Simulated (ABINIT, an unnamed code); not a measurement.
Planning a run of ABINIT 10.8.3.22 (patched build) on BeTe (F-43m). The input:

```
acell 3*1.0 Angstrom
rprim 
  0.000000000000 2.770000000000 2.770000000000
  2.770000000000 0.000000000000 2.770000000000
  2.770000000000 2.770000000000 -0.000000000000
ntypat 2
znucl 4 52
natom 2
typat 1 2
xred 
  0.000000000000 0.000000000000 0.000000000000
  0.250000000000 0.250000000000 0.250000000000
pp_dirpath "pseudos"
pseudos "Be.upf, Te.upf"
ecut 38
ngkpt 4 4 4
nshiftk 1
shiftk 0 0 0
kptopt 1
chksymbreak 0
istwfk *1
occopt 1
irdwfk 1
optdriver 99
bs_calctype 1
mbpt_sciss 1.249 eV
bs_loband 8
nband 14
bs_exchange_term 1
bs_coulomb_term 21
bs_coupling 0
bs_algorithm 2
bs_freq_mesh 0 11 0.1 eV
zcut 0.15 eV
ecuteps 3.6
ecutwfn 19
inclvkb 2
mdf_epsinf 7.51
irdden 1
bs_haydock_niter 300
bs_haydock_tol -0.02 0
indata_prefix "in"
outdata_prefix "out"
tmpdata_prefix "tmp"
```

The database entry behind the starting cell differs from later determinations by our own check (an axis about 1.5 % short against later determinations), so it need not match the best structure at ambient conditions.

```sh
abinit run.abi > log
```

Question: Estimate wall time and host memory on 1 MPI rank of Arm Neoverse V1, shared host.

It took 48 s; on shared hardware allow 24 s to 96 s. Peak host memory was 0.09 GiB.

The kernel grows as the square of the matrix size, and full diagonalisation as its cube.

[Paths, hosts, dates, memory and timing lines, banners, echoed tables and standing remarks are left out of the program output.]

[Logs are printed without paths, hosts, clocks, repeated set-up lines and the standing remarks that a program may print on its own settings, such as how far it seeks lower states.]

[Runs of the session that timed out or met a known fault of the program may be left out.]

[Hosts, paths, dates, database ids (printed as entryN), source tags and the programs' standing remarks are cut or masked in the printed files.]

[G0W0 gaps are taken among the corrected bands and points alone; a level outside them can change the order at an edge.]

[Where the unnamed code stands beside ABINIT at settings called matched, ABINIT's density can come from a denser mesh and the files from another edition; pairs whose starting gaps differed by over 0.03 eV were left out, so agreement reads better than it is.]
